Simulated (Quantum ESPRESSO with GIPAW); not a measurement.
# 27Al shielding of AlPO4 under strain

GIPAW runs (PBEsol, plane-wave PAW from pslibrary 1.0.0 recipes, cutoffs 55 and 330 Ry, one 4×4×3 mesh for all shielding runs; Quantum ESPRESSO with GIPAW, a patched development version; no spin-orbit coupling, no macroscopic shape term) on AlPO4, space group P6_3mc before straining. The cell below is strained in the basal plane, with the c axis held, and the atoms are relaxed in pw.x at each strain, zero included.

```
P Al O
1.0
     5.09760    0.00000    0.00000
    -2.54880    4.41465    0.00000
     0.00000    0.00000    8.34410
P Al O
2 2 8
Cartesian
  2.5488 1.4716 7.8171
  0.0000 2.9431 3.6450
  2.5488 1.4716 4.6920
  0.0000 2.9431 0.5200
  0.0000 4.3397 4.1400
  3.7583 2.1699 8.3120
  1.2095 2.2448 4.1400
  2.5488 0.0749 8.3120
  -1.2095 2.2448 4.1400
  1.3393 2.1699 8.3120
  2.5488 1.4716 6.3346
  0.0000 2.9431 2.1626
```

The cell is an entry of the Crystallography Open Database; it need not be the form that is stable at ambient conditions.

The bonds are those of Al (atom 3; AlO4). One row is withheld.

| strain (%) | mean bond (Å) | σ_iso P (ppm) | σ_iso Al (ppm) | σ_iso O(1) (ppm) | σ_iso O(2) (ppm) | span Al (ppm) |
| --- | --- | --- | --- | --- | --- | --- |
| -2 | 1.6164 | 343.52 | 498.06 | 204.58 | 208.08 | 11.6 |
| -1.5 | 1.6227 | 342.94 | 500.16 | 204.66 | 207.02 | 8.6 |
| -1 | 1.6291 | 342.34 | 502.26 | 204.67 | 205.95 | 5.9 |
| 0 | 1.6422 | 341.01 | 506.42 | 204.47 | 203.75 | 1.0 |
| +0.5 | 1.6489 | ? | ? | ? | ? | ? |
| +1 | 1.6556 | 339.55 | 510.55 | 204.02 | 201.49 | 2.7 |
| +2 | 1.6694 | 337.98 | 514.63 | 203.32 | 199.21 | 5.7 |

**Task.** Fit σ_iso of Al against strain, judge whether a straight line is enough, and predict the withheld row at +0.5 %.

1. With n = 6: Σx = -1.500, Σy = 3032.08, Σx² = 12.2500, Σxy = -708.810.

2. Slope b = (nΣxy − ΣxΣy)/(nΣx² − (Σx)²) = 4.14 ppm per %, intercept a = (Σy − bΣx)/n = 506.38 ppm.

3. Residuals (run less line), in the order of the table: -0.03, -0.01, +0.02, +0.04, +0.02, -0.04 ppm. They bend in one sense; the largest is 0.2 % of the range of σ, so a line serves for most purposes and a parabola takes up the rest: σ = 506.42 + 4.143 x − 0.019 x², with residuals of 0.01 ppm or less.

4. At +0.5 % (inside the fitted range) the line gives 508.45 ppm and the parabola 508.49 ppm.

5. The run gives:

| strain (%) | mean bond (Å) | σ_iso P (ppm) | σ_iso Al (ppm) | σ_iso O(1) (ppm) | σ_iso O(2) (ppm) | span Al (ppm) |
| --- | --- | --- | --- | --- | --- | --- |
| +0.5 | 1.6489 | 340.30 | 508.50 | 204.28 | 202.62 | 0.9 |

Prediction less run: the line misses by -0.05 ppm, the parabola by -0.01 ppm. By the parabola, a strain of +1 % changes σ of Al by +4.12 ppm and one of −1 % by -4.16 ppm; the mean slope is +4.14 ppm per %, or 3.1 ppm for 0.01 Å of mean bond length. The shift moves the opposite way, scaled by the slope of a reference line. Over the table σ of P goes from 343.52 to 337.98 ppm. Over the table σ of O(1) goes from 204.58 to 203.32 ppm, not steadily. Over the table σ of O(2) goes from 208.08 to 199.21 ppm. Zero strain is the database's lattice with relaxed atoms, not this functional's rest cell, and neither cutoff nor mesh was tested for the slopes. The omitted shape term, common to all sites, changes with strain too. This build of gipaw.x prints that it is not audited and that its numbers are no references by themselves. The relaxations ran on cheaper settings and stop at small residual forces, which adds noise that small residuals can't be told from. 27Al is quadrupolar, so a real line also moves with the field gradient, which is not computed here.

Measured cost of this study's runs, whether or not they are used above (PBEsol, AlPO4, 12 atoms, k-mesh 4×4×3, cutoff 55 Ry), all on 8 MPI ranks of Arm Neoverse V1, shared host:

| program | run | runs | wall time |
| --- | --- | --- | --- |
| Quantum ESPRESSO's pw.x | SCF | 7 | 65 to 85 s each |
| Quantum ESPRESSO's gipaw.x | NMR shieldings | 7 | 4.1 to 4.5 min each |

Each time is that of one step. Some steps read the files of earlier runs, which need not all be listed here.

[Banner, clock, file and message-heading lines were taken out of the pw.x and gipaw.x logs.]

[Logs are printed without paths, hosts, clocks, repeated set-up lines and the standing remarks that a program may print on its own settings, such as how far it seeks lower states.]

[Hosts, paths, dates, database ids (printed as entryN), source tags and the programs' standing remarks are cut or masked in the printed files.]

[This study's Quantum ESPRESSO runs used a patched development version (8.0dev).]
